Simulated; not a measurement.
# Si24O47 (V_O): charge-transition level (+1/0) of V_O above the valence top against share of exact exchange, fitted and tested on a withheld row

System: Si24O47 (V_O), 24 Si and 47 O in the cell. Cell as run: a = 9.897, b = 9.897, c = 10.883 Å, angles 90.0, 90.0, 120.0°, 71 atoms. From the study “V_O in SiO2 (P3_121) against the share of exact exchange”.

Method: plane-wave PAW DFT; relaxations with PBEsol, then single points with PBEsol and PBE0 form with several shares of exact exchange, on supercells at fixed charge in a uniform background. Settings shared by all rows: PAW set soft 1. The atoms were held at the semilocal structure, so a distortion that exact exchange would bring is missing. Only the charges 0 and +1 were run, each from one start, so (+1/0) need not be a change between stable states. Limits: sampling at the zone centre alone can move energies of charged and open-shell states by tenths of an eV or more in cells of this size; the structures are those of PBEsol; force components of up to 0.72 eV/Å remain in a run at the final settings.

One row a share; atoms held at the PBEsol structures; the zone centre alone.

Computed values, one withheld:

| share of exact exchange | charge-transition level (+1/0) of V_O above the valence top (eV) |
| --- | --- |
| 0.1 | 0.968 |
| 0.2 | 1.576 |
| 0.25 | ? |
| 0.3 | 2.198 |
| 0.4 | 2.832 |

What charge-transition level (+1/0) of V_O above the valence top should the row at share of exact exchange = 0.25 hold? Fit a suitable law to the other rows.

**Law.** With the atoms held, the exchange term enters the Hamiltonian in proportion to its share α and the orbitals change little, so a charge-transition level of a localised state, formed from total energies and counted from the valence top, moves nearly on a straight line in α. In symbols, E = c0 + c1 α, with charge-transition level (+1/0) of V_O above the valence top in eV.

**Fit.** Least squares on 4 rows: the means are 0.25 for α and 1.8935 for the value; the sums about the means are Sxx = 0.05 and Sxy = 0.3107. So c1 = Sxy/Sxx = 6.214 and c0 = 1.8935 − c1 × 0.25 = 0.34.

| share of exact exchange | α | computed | fit | computed − fit |
| --- | --- | --- | --- | --- |
| 0.1 | 0.1 | 0.968 | 0.9614 | 0.0066 |
| 0.2 | 0.2 | 1.576 | 1.5828 | -0.0068 |
| 0.3 | 0.3 | 2.198 | 2.2042 | -0.0062 |
| 0.4 | 0.4 | 2.832 | 2.8256 | 0.0064 |

The slope is 0.621 eV for each 0.1 of exact exchange.

**Prediction.** At share of exact exchange = 0.25, α = 0.25, so the law predicts 1.8935 eV. The computed value is 1.886 eV, 0.0075 below the prediction (0.4 % of it). The row lies between fitted rows, so this is an interpolation. The miss is about equal to the rms residual of the fit, 0.0065.

Measured cost of this study's runs, whether or not they are used above, on shared hosts:

| run | level | formula | atoms | charge | k-mesh | cutoff | hardware | runs | wall time |
| --- | --- | --- | --- | --- | --- | --- | --- | --- | --- |
| SCF, from a saved state | PBE0-type hybrid | Si24O47 | 71 | 0 | 1×1×1 | 420 eV | 1 × NVIDIA GB200 (shared by up to 2 runs) with 32 threads of Arm Neoverse V2 | 3 | 4.3 to 5.1 s each |
| SCF and fields at the nuclei, from a saved state | PBE0-type hybrid, spin-polarised | Si24O47 | 71 | +1 | 1×1×1 | 420 eV | 1 × NVIDIA GB200 (shared by up to 2 runs) with 32 threads of Arm Neoverse V2 | 3 | 9.7 to 11 s each |
| SCF and bands | PBE0-type hybrid | SiO2 | 18 | 0 | 2×2×1 | 420 eV | 1 × NVIDIA GB200 (shared by up to 2 runs) with 32 threads of Arm Neoverse V2 | 3 | 46 to 51 s each |
| place-levels (post-processing) | PBE0-type hybrid | Si24O47 | 71 | 0 | – | – | 32 threads of Arm Neoverse V2 | 1 | 0.15 s |

Each time is that of one step. Some steps read the files of earlier runs, which need not all be listed here.

[Hosts, paths, dates, database ids (printed as entryN), source tags and the programs' standing remarks are cut or masked in the printed files.]
